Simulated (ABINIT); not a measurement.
## CuI (Marshite): G0W0 with and without spin-orbit coupling

Aim: spinor G0W0 for CuI (Marshite) beside the scalar-relativistic result.

Program: ABINIT 10.8.3. Level of theory: PBE and many-body steps on it, plane waves. Results are calculated unless marked as measured.

The database entry behind the starting cell differs from later determinations by our own check (about 0.15 % long (mineral sample)), so it need not match the best structure at ambient conditions.

In doubt: a PseudoDojo file used here is known to give poor structures and forces, which bears on pressures, cells, forces and phonons.

## 1. Set-up

The structure is cubic, space group F-43m (No. 216). Conventional cell: a = 6.063 Å, b = 6.063 Å, c = 6.063 Å, α = 90.00°, β = 90.00°, γ = 90.00°. Nearest to Cu lie 4 I at 2.63 Å. Nearest to I lie 4 Cu at 2.63 Å. Farther neighbours and most contacts between anions are not listed.

As a file:

```cif
data_structure
_symmetry_space_group_name_H-M 'P 1'
_symmetry_Int_Tables_number 1
_cell_length_a 4.2872
_cell_length_b 4.2872
_cell_length_c 4.2872
_cell_angle_alpha 60.000
_cell_angle_beta 60.000
_cell_angle_gamma 60.000
_cell_volume 55.72
loop_
_atom_site_label
_atom_site_type_symbol
_atom_site_fract_x
_atom_site_fract_y
_atom_site_fract_z
_atom_site_occupancy
Cu1 Cu 0.25000 0.25000 0.25000 1
I2 I 0.00000 0.00000 0.00000 1
```

The cell and positions come from the Crystallography Open Database and are kept as given unless a step says otherwise. Spin-orbit coupling is left out unless a step names it.

## 2. Empty states on the mesh, 4×4×4 mesh, 98 bands

This step: ABINIT 10.8.3; DFT, PBE, plane waves, norm-conserving pseudopotentials.

The sums over transitions need many empty states on a uniform mesh; this step solves for them.

File run.abi:

```
acell 3*1.0 Angstrom
rprim 
  0.000000000000 3.031500000000 3.031500000000
  3.031500000000 -0.000000000000 3.031500000000
  3.031500000000 3.031500000000 0.000000000000
ntypat 2
znucl 29 53
natom 2
typat 1 2
xred 
  0.250000000000 0.250000000000 0.250000000000
  0.000000000000 0.000000000000 0.000000000000
pp_dirpath "pseudos"
pseudos "Cu.upf, I.upf"
ecut 42
ngkpt 4 4 4
nshiftk 1
shiftk 0 0 0
kptopt 1
chksymbreak 0
iscf -2
irdden 1
istwfk *1
nband 98
nbdbuf 8
tolwfr 1e-09
nstep 60
prtvol 0
indata_prefix "in"
outdata_prefix "out"
tmpdata_prefix "tmp"
```

Launch:

```
OMP_NUM_THREADS=1 mpirun -n 8 abinit run.abi > log
```

Numbers of over 12 decimals in the logs are rounded to 6 here.

The log of the run:

```text
.Version 10.8.3 of ABINIT. v10.8.2 released Aug 2026.

 Symmetries : space group F-4 3 m (#216); Bravais cF (face-center cubic)
[... echo of the input left out ...]
== DATASET  1 ==================================================================
-   mpi_nproc: 8, omp_nthreads: 1 (-1 if OMP is not activated)

--- !DatasetInfo
iteration_state: {dtset: 1, }
dimensions: {natom: 2, nkpt: 8, mband: 98, nsppol: 1, nspinor: 1, nspden: 1, mpw: 4916, }
cutoff_energies: {ecut:  42.0, pawecutdg:  -1.0, }
[...]
2.57822    2.57822    2.58841    2.58841    2.58841    2.60460    2.60460    2.60460
   2.61197    2.70053    2.70053    2.70053    2.72583    2.72583    2.77893    2.77918
   2.78206    2.79268
 prteigrs : prtvol=0 or 1, do not print more k-points.

== END DATASET(S) ==============================================================
================================================================================

 -outvars: echo values of variables after computation  --------
            nband          98
             nkpt           8
          spgroup         216
 [... the other variables as echoed above ...]

 Calculation completed.
```

Elapsed: 15 s, on 8 MPI ranks of Arm Neoverse V2, shared host; peak memory 0.62 GiB; 2 min of CPU time.

This step gave:

```
gap                                                           : 1.093 eV
k of the valence top                                          : 0, 0, 0
k of the conduction bottom                                    : 0, 0, 0
least direct gap                                              : 1.093 eV
k points computed                                             : 8
lowest point of the top converged band, above the valence top : 64.5623 eV
```

On this mesh the gap is 1.093 eV.

The density comes from a self-consistent run that is not shown.

## 3. Screening, 4×4×4 mesh, 90 bands, screening to 119.7 eV

The RPA dielectric matrix is built and inverted for each q.

This step: RPA screening on PBE, plane waves, norm-conserving pseudopotentials.

Edit run.abi of step 2 so:

```diff
@@ -20,10 +20,11 @@
 chksymbreak 0
-iscf -2
-irdden 1
 istwfk *1
-nband 98
-nbdbuf 8
-tolwfr 1e-09
-nstep 60
-prtvol 0
+occopt 1
+irdwfk 1
+optdriver 3
+nband 90
+ecuteps 4.4
+inclvkb 0
+awtr 1
+symchi 1
 indata_prefix "in"
```

The log of the run:

```text
.Version 10.8.3 of ABINIT. v10.8.2 released Aug 2026.

 Symmetries : space group F-4 3 m (#216); Bravais cF (face-center cubic)
[... echo of the input left out ...]
== DATASET  1 ==================================================================
-   mpi_nproc: 8, omp_nthreads: 1 (-1 if OMP is not activated)

--- !DatasetInfo
iteration_state: {dtset: 1, }
dimensions: {natom: 2, nkpt: 8, mband: 90, nsppol: 1, nspinor: 1, nspden: 1, mpw: 4916, }
cutoff_energies: {ecut:  42.0, pawecutdg:  -1.0, }
electrons: {nelect:   2.60000000E+01, charge:   0.00000000E+00, occopt:   1.00000000E+00, tsmear:   1.00000000E-02, }

 SCREENING: Calculation of the susceptibility and dielectric matrices

 Based on a program developped by R.W. Godby, V. Olevano, G. Onida, and L. Reining.
 Incorporated in ABINIT by V. Olevano, G.-M. Rignanese, and M. Torrent.
.Using double precision arithmetic ; gwpc =  8

[... cell and pseudopotentials left out ...]
--------------------------------------------------------------------------------

 ==== K-mesh for the wavefunctions ====
 Number of points in the irreducible wedge :     8
[... list of points left out ...]
 Together with 24 symmetry operations and time-reversal symmetry
 yields    64 points in the full Brillouin Zone.

 ==== Q-mesh for the screening function ====
 Number of points in the irreducible wedge :     8
[... list of points left out ...]
 Together with 24 symmetry operations and time-reversal symmetry
 yields    64 points in the full Brillouin Zone.

 setmesh: FFT mesh size selected  =    32x   32x   32
          total number of points  =        32768

 vcoul_init : cutoff-mode = AUXILIARY_FUNCTION
 q-points for optical limit:   1
     1)      0.000010    0.000020    0.000030

- screening: taking advantage of time-reversal symmetry
- Maximum band index for partially occupied states nbvw = 13
- Remaining bands to be divided among processors   nbcw = 77
- Number of bands treated by each node ~9

 Number of electrons calculated from density =   26.0000; Expected =   26.0000
 average of density, n =  0.069147
 r_s =    1.5114
 omega_plasma =   25.3655 [eV]

 calculating chi0 at frequencies [eV] :
  1    0.000000E+00    0.000000E+00
  2    0.000000E+00    2.536545E+01

--------------------------------------------------------------------------------
  q-point number  1        q = ( 0.000000, 0.000000, 0.000000) [r.l.u.]
--------------------------------------------------------------------------------
[... chi0 elements left out ...]
 For q-point:  0.000010 0.000020 0.000030
  dielectric constant =   9.4671
  dielectric constant without local fields =  10.1320

  Average fulfillment of the sum rule on Im[epsilon] for q-point    1 :     46.07  [%]
[... wings left out ...]
  q-point number  2        q = ( 0.250000, 0.000000, 0.000000) [r.l.u.]
--------------------------------------------------------------------------------
[... chi0 elements left out ...]
  Average fulfillment of the sum rule on Im[epsilon] for q-point    2 :     55.01  [%]

 [... 6 further q-points ...]
```

Run time: 13 s. Hardware: 8 MPI ranks; peak memory 1.4 GiB.

This step gave:

```
ε∞ with local fields, on this mesh, along the program's q direction : 9.467
the same without local fields                                       : 10.13
plasma frequency                                                    : 25.37 eV
plane waves in the screening matrix                                 : 169
```

Local fields lower ε∞ by 7 %.

## 4. Scalar-relativistic

The self-energy is evaluated for the states that the input lists, and the levels follow from it, in one-shot runs by the linearised quasiparticle equation.

This step: G0W0 on PBE, plane waves, norm-conserving pseudopotentials.

Edit run.abi of step 3 so:

```diff
@@ -23,8 +23,15 @@
 irdwfk 1
-optdriver 3
+optdriver 4
 nband 90
+gwcalctyp 0
+ecutsigx 42
+symsigma 1
+nkptgw 1
+kptgw 
+  0.0000000000 0.0000000000 0.0000000000
+bdgw 
+  11 17
 ecuteps 4.4
-inclvkb 0
-awtr 1
-symchi 1
+irdscr 1
+ppmodel 1
 indata_prefix "in"
```

The log of the run:

```text
.Version 10.8.3 of ABINIT. v10.8.2 released Aug 2026.

 Symmetries : space group F-4 3 m (#216); Bravais cF (face-center cubic)
[... echo of the input left out ...]
== DATASET  1 ==================================================================
-   mpi_nproc: 8, omp_nthreads: 1 (-1 if OMP is not activated)

--- !DatasetInfo
iteration_state: {dtset: 1, }
dimensions: {natom: 2, nkpt: 8, mband: 90, nsppol: 1, nspinor: 1, nspden: 1, mpw: 4916, }
cutoff_energies: {ecut:  42.0, pawecutdg:  -1.0, }
electrons: {nelect:   2.60000000E+01, charge:   0.00000000E+00, occopt:   1.00000000E+00, tsmear:   1.00000000E-02, }

 SIGMA: Calculation of the GW corrections

 Based on a program developped by R.W. Godby, V. Olevano, G. Onida, and L. Reining.
 Incorporated in ABINIT by V. Olevano, G.-M. Rignanese, and M. Torrent.
.Using double precision arithmetic ; gwpc =  8

[... cell and pseudopotentials left out ...]
--------------------------------------------------------------------------------

 ==== K-mesh for the wavefunctions ====
 Number of points in the irreducible wedge :     8
[... list of points left out ...]
 Together with 24 symmetry operations and time-reversal symmetry
 yields    64 points in the full Brillouin Zone.

 ==== Q-mesh for screening function ====
 Number of points in the irreducible wedge :     8
[... list of points left out ...]
 Together with 24 symmetry operations and time-reversal symmetry
 yields    64 points in the full Brillouin Zone.

 vcoul_init : cutoff-mode = AUXILIARY_FUNCTION
 q-points for optical limit:   1
     1)      0.000010    0.000020    0.000030
 setmesh: FFT mesh size selected  =    48x   48x   48
          total number of points  =       110592

 Number of electrons calculated from density =   26.0000; Expected =   26.0000
 average of density, n =  0.069147
 r_s =    1.5114
 omega_plasma =   25.3655 [eV]

 === KS Band Gaps ===
  >>>> For spin  1
   Minimum direct gap =   1.0930 [eV], located at k-point      :   0.0000  0.0000  0.0000
   Fundamental gap    =   1.0930 [eV], Top of valence bands at :   0.0000  0.0000  0.0000
                                       Bottom of conduction at :   0.0000  0.0000  0.0000
 SIGMA fundamental parameters:
 PLASMON POLE MODEL  1
 number of plane-waves for SigmaX                 4909
 number of plane-waves for SigmaC and W            169
 number of plane-waves for wavefunctions          4909
 number of bands                                    90
 number of independent spin polarizations            1
 number of spinorial components                      1
 number of k-points in IBZ                           8
 number of q-points in IBZ                           8
 number of symmetry operations                      24
 number of k-points in BZ                           64
 number of q-points in BZ                           64
 number of frequencies for dSigma/dE                 9
 frequency step for dSigma/dE [eV]                0.25
 number of omega for Sigma on real axis              0
 max omega for Sigma on real axis  [eV]           0.00
 zcut for avoiding poles [eV]                     0.10

 EPSILON^-1 parameters (SCR file):
 dimension of the eps^-1 matrix on file            169
 dimension of the eps^-1 matrix used               169
 number of plane-waves for wavefunctions          4909
 number of bands                                    90
 number of q-points in IBZ                           8
 number of frequencies                               2
 number of real frequencies                          1
 number of imag frequencies                          1

 matrix elements of self-energy operator (all in [eV])

 Perturbative Calculation

--- !SelfEnergy_ee
iteration_state: {dtset: 1, }
kpoint     : [   0.000,    0.000,    0.000, ]
spin       : 1
KS_gap     :    1.093
QP_gap     :    1.681
Delta_QP_KS:    0.588
data: !SigmaeeData |
     Band     E0 <VxcDFT>   SigX SigC(E0)      Z dSigC/dE  Sig(E)    E-E0       E
       11   3.896 -24.676 -30.022   5.003   0.748  -0.337 -24.933  -0.257   3.639
       12   3.896 -24.676 -30.022   5.003   0.748  -0.337 -24.933  -0.257   3.639
       13   3.896 -24.676 -30.022   5.003   0.748  -0.337 -24.933  -0.257   3.639
       14   4.989  -9.943  -5.712  -3.823   0.812  -0.231  -9.612   0.332   5.321
       15   8.755  -9.970  -5.573  -3.993   0.805  -0.242  -9.645   0.324   9.080
       16   8.755  -9.970  -5.573  -3.993   0.805  -0.242  -9.645   0.324   9.080
       17   8.755  -9.970  -5.573  -3.993   0.805  -0.242  -9.645   0.324   9.080

== END DATASET(S) ==============================================================
================================================================================

 -outvars: echo values of variables after computation  --------
           etotal      0.0000000000E+00
            nband          90
             nkpt           8
          spgroup         216
 [... the other variables as echoed above ...]

 Calculation completed.
```

Wall time 3.6 s (8 MPI ranks); peak memory 1.1 GiB.

This step gave:

- G0W0 gap on the points computed: 1.682 eV
- starting gap on the mesh: 1.093 eV
- k of the valence top: 0, 0, 0
- k of the conduction bottom: 0, 0, 0
- Z at the valence top: 0.748
- Z at the conduction bottom: 0.812
- least direct G0W0 gap on the computed points: 1.682 eV

The gap on the mesh goes from 1.09 eV to 1.68 eV, a correction of +0.59 eV.

## 5. Empty states on the mesh, 4×4×4 mesh, 198 bands

This step: DFT, PBE with spin-orbit coupling, plane waves, norm-conserving pseudopotentials.

Edit run.abi of step 4 so:

```diff
@@ -15,2 +15,3 @@
 ecut 42
+nspinor 2
 ngkpt 4 4 4
@@ -20,18 +21,10 @@
 chksymbreak 0
+iscf -2
+irdden 1
 istwfk *1
-occopt 1
-irdwfk 1
-optdriver 4
-nband 90
-gwcalctyp 0
-ecutsigx 42
-symsigma 1
-nkptgw 1
-kptgw 
-  0.0000000000 0.0000000000 0.0000000000
-bdgw 
-  11 17
-ecuteps 4.4
-irdscr 1
-ppmodel 1
+nband 198
+nbdbuf 18
+tolwfr 1e-09
+nstep 60
+prtvol 0
 indata_prefix "in"
```

The log of the run:

```text
.Version 10.8.3 of ABINIT. v10.8.2 released Aug 2026.

 Symmetries : space group F-4 3 m (#216); Bravais cF (face-center cubic)
[... echo of the input left out ...]
== DATASET  1 ==================================================================
-   mpi_nproc: 8, omp_nthreads: 1 (-1 if OMP is not activated)

--- !DatasetInfo
iteration_state: {dtset: 1, }
dimensions: {natom: 2, nkpt: 8, mband: 198, nsppol: 1, nspinor: 2, nspden: 1, mpw: 4916, }
cutoff_energies: {ecut:  42.0, pawecutdg:  -1.0, }
[...]
2.61253    2.61253    2.69437    2.69437    2.70331    2.70331    2.70331    2.70331
   2.72601    2.72601    2.72601    2.72601    2.76889    2.76891    2.78409    2.78410
   2.78454    2.78587    2.79291    2.79291    2.79291    2.79292
 prteigrs : prtvol=0 or 1, do not print more k-points.

== END DATASET(S) ==============================================================
================================================================================

 -outvars: echo values of variables after computation  --------
            nband         198
             nkpt           8
          spgroup         216
 [... the other variables as echoed above ...]

 Calculation completed.
```

Elapsed: 1.7 min, on 8 MPI ranks; peak memory 0.99 GiB; 13 min of CPU time.

Numbers from this step:

| Property | Result |
| --- | --- |
| gap | 0.9388 eV |
| k of the valence top | 0, 0, 0 |
| k of the conduction bottom | 0, 0, 0 |
| least direct gap | 0.9388 eV |
| k points computed | 8 |
| lowest point of the top converged band, above the valence top | 64.3530 eV |

On this mesh the gap is 0.939 eV.

The density comes from a self-consistent run that is not shown, made with spin-orbit coupling and fully relativistic files.

## 6. Screening, 4×4×4 mesh, 180 bands, screening to 119.7 eV

This step: RPA screening on PBE with spin-orbit coupling, plane waves, norm-conserving pseudopotentials.

Edit run.abi of step 5 so:

```diff
@@ -21,10 +21,11 @@
 chksymbreak 0
-iscf -2
-irdden 1
 istwfk *1
-nband 198
-nbdbuf 18
-tolwfr 1e-09
-nstep 60
-prtvol 0
+occopt 1
+irdwfk 1
+optdriver 3
+nband 180
+ecuteps 4.4
+inclvkb 0
+awtr 1
+symchi 1
 indata_prefix "in"
```

The log of the run:

```text
.Version 10.8.3 of ABINIT. v10.8.2 released Aug 2026.

 Symmetries : space group F-4 3 m (#216); Bravais cF (face-center cubic)
[... echo of the input left out ...]
== DATASET  1 ==================================================================
-   mpi_nproc: 8, omp_nthreads: 1 (-1 if OMP is not activated)

--- !DatasetInfo
iteration_state: {dtset: 1, }
dimensions: {natom: 2, nkpt: 8, mband: 180, nsppol: 1, nspinor: 2, nspden: 1, mpw: 4916, }
cutoff_energies: {ecut:  42.0, pawecutdg:  -1.0, }
electrons: {nelect:   2.60000000E+01, charge:   0.00000000E+00, occopt:   1.00000000E+00, tsmear:   1.00000000E-02, }

 SCREENING: Calculation of the susceptibility and dielectric matrices

 Based on a program developped by R.W. Godby, V. Olevano, G. Onida, and L. Reining.
 Incorporated in ABINIT by V. Olevano, G.-M. Rignanese, and M. Torrent.
.Using double precision arithmetic ; gwpc =  8

[... cell and pseudopotentials left out ...]
--------------------------------------------------------------------------------

 ==== K-mesh for the wavefunctions ====
 Number of points in the irreducible wedge :     8
[... list of points left out ...]
 Together with 24 symmetry operations and time-reversal symmetry
 yields    64 points in the full Brillouin Zone.

 ==== Q-mesh for the screening function ====
 Number of points in the irreducible wedge :     8
[... list of points left out ...]
 Together with 24 symmetry operations and time-reversal symmetry
 yields    64 points in the full Brillouin Zone.

 setmesh: FFT mesh size selected  =    32x   32x   32
          total number of points  =        32768

 vcoul_init : cutoff-mode = AUXILIARY_FUNCTION
 q-points for optical limit:   1
     1)      0.000010    0.000020    0.000030

- screening: taking advantage of time-reversal symmetry
- Maximum band index for partially occupied states nbvw = 26
- Remaining bands to be divided among processors   nbcw = 154
- Number of bands treated by each node ~19

 Number of electrons calculated from density =   26.0000; Expected =   26.0000
 average of density, n =  0.069147
 r_s =    1.5114
 omega_plasma =   25.3655 [eV]

 calculating chi0 at frequencies [eV] :
  1    0.000000E+00    0.000000E+00
  2    0.000000E+00    2.536545E+01

--------------------------------------------------------------------------------
  q-point number  1        q = ( 0.000000, 0.000000, 0.000000) [r.l.u.]
--------------------------------------------------------------------------------
[... chi0 elements left out ...]
 For q-point:  0.000010 0.000020 0.000030
  dielectric constant =  10.3417
  dielectric constant without local fields =  11.0037

  Average fulfillment of the sum rule on Im[epsilon] for q-point    1 :     46.11  [%]
[... wings left out ...]
  q-point number  2        q = ( 0.250000, 0.000000, 0.000000) [r.l.u.]
--------------------------------------------------------------------------------
[... chi0 elements left out ...]
  Average fulfillment of the sum rule on Im[epsilon] for q-point    2 :     55.30  [%]

 [... 6 further q-points ...]
```

It took 2.1 min on 8 MPI ranks; peak memory 4 GiB.

Numbers from this step:

```
ε∞ with local fields, on this mesh, along the program's q direction : 10.34
the same without local fields                                       : 11.00
plasma frequency                                                    : 25.37 eV
plane waves in the screening matrix                                 : 169
```

(Continued in part 2 of 2.)

[Paths, hosts, dates, memory and timing lines, banners, echoed tables and standing remarks are left out of the program output.]

[Logs are printed without paths, hosts, clocks, repeated set-up lines and the standing remarks that a program may print on its own settings, such as how far it seeks lower states.]

[Runs of the session that timed out or met a known fault of the program may be left out.]

[Hosts, paths, dates, database ids (printed as entryN), source tags and the programs' standing remarks are cut or masked in the printed files.]

[G0W0 gaps are taken among the corrected bands and points alone; a level outside them can change the order at an edge.]

[Where the unnamed code stands beside ABINIT at settings called matched, ABINIT's density can come from a denser mesh and the files from another edition; pairs whose starting gaps differed by over 0.03 eV were left out, so agreement reads better than it is.]
